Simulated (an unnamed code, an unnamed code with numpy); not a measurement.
## SrO: strain of the second free axis against imposed strain, fitted and tested on a withheld row

The database entry behind the starting cell differs from later determinations by our own check (about 0.5 % short), so it need not match the best structure at ambient conditions.

System: SrO, 1 Sr and 1 O in the cell. From the study “SrO under uniaxial strain along [110]”.

Method: DFT r2SCAN, scalar-relativistic, plane waves, PAW; PAW set soft_1 (unnamed code). Settings shared by all rows: cutoff 600 eV, 6×6×6 k-mesh. Under compression the gap changes by -31 meV for each per cent of compression (line through 5 points, worst residual 1 meV). Under tension the gap changes by -26 meV for each per cent of tension (line through 5 points, worst residual 1 meV). The strain splits the valence top: the next level lies 28 meV below it at -1 % and 3 meV below it at +1 %. Without spin–orbit coupling, spacings that are not well above its splitting, and the hole masses, are not those of the real crystal. Semilocal functionals usually give gaps that are too small, and light masses that are too light along with them. Spin–orbit coupling is left out, which can shift and split bands of the heavier elements.

Strain along [110] imposed, the two axes across it free; first free axis [1-10], second [001].

The table, with one value held back:

| imposed strain | strain of the second free axis |
| --- | --- |
| -0.02 | 0.00349 |
| -0.015 | 0.00266 |
| -0.01 | 0.00187 |
| -0.005 | 0.00094 |
| 0 | 0.00000 |
| 0.005 | -0.00094 |
| 0.01 | -0.00187 |
| 0.015 | -0.00294 |
| 0.02 | ? |

What strain of the second free axis should the row at imposed strain = 0.02 hold? Fit a suitable law to the other rows.

**Law.** Within linear elasticity a free axis answers in proportion to the imposed strain x; a constant takes up the residual stress of the start and a quadratic term the anharmonic part. In symbols, η = c0 + c1 x + c2 x².

**Fit.** Least squares on 8 rows gives c0 = 2.7560e-5, c1 = -0.186798 and c2 = -0.678571.

| imposed strain | computed | fit | computed − fit |
| --- | --- | --- | --- |
| -0.02 | 0.00349 | 0.003492 | -0.000002 |
| -0.015 | 0.00266 | 0.002677 | -0.000017 |
| -0.01 | 0.00187 | 0.001828 | 0.000042 |
| -0.005 | 0.00094 | 0.000945 | -0.000005 |
| 0 | 0.00000 | 0.000028 | -0.000028 |
| 0.005 | -0.00094 | -0.000923 | -0.000017 |
| 0.01 | -0.00187 | -0.001908 | 0.000038 |
| 0.015 | -0.00294 | -0.002927 | -0.000013 |

The ratio is c1 = -0.187.

**Prediction.** At imposed strain = 0.02 the law predicts -0.003980. The computed value is -0.00398, within one unit of its last digit of the prediction. The row lies beyond the fitted rows, so this is an extrapolation. The miss is of the size of the rounding of the printed values.

Measured cost of this study's runs, whether or not they are used above (unnamed code, r2SCAN, SrO, 2 atoms, k-mesh 6×6×6, cutoff 600 eV), all on 4 threads of AMD EPYC 7R43 (Zen 3), shared host:

| run | dense mesh | runs | wall time |
| --- | --- | --- | --- |
| SCF | – | 16 | 1.3 to 7.4 s each |
| cell relaxation | – | 2 | 4.1 to 4.2 s each |
| SCF, dense-mesh levels and bands, from a saved state | 14×14×14 | 1 | 2.8 s |
| SCF and states at listed k-points, from a saved state | – | 9 | 4.1 to 6.1 s each |
| SCF, dense-mesh levels and bands, from a saved state | 8×8×8 | 8 | 3.3 to 4.2 s each |

Each time is that of one step. Some steps read the files of earlier runs, which need not all be listed here.

[Hosts, paths, dates, database ids (printed as entryN), source tags and the programs' standing remarks are cut or masked in the printed files.]
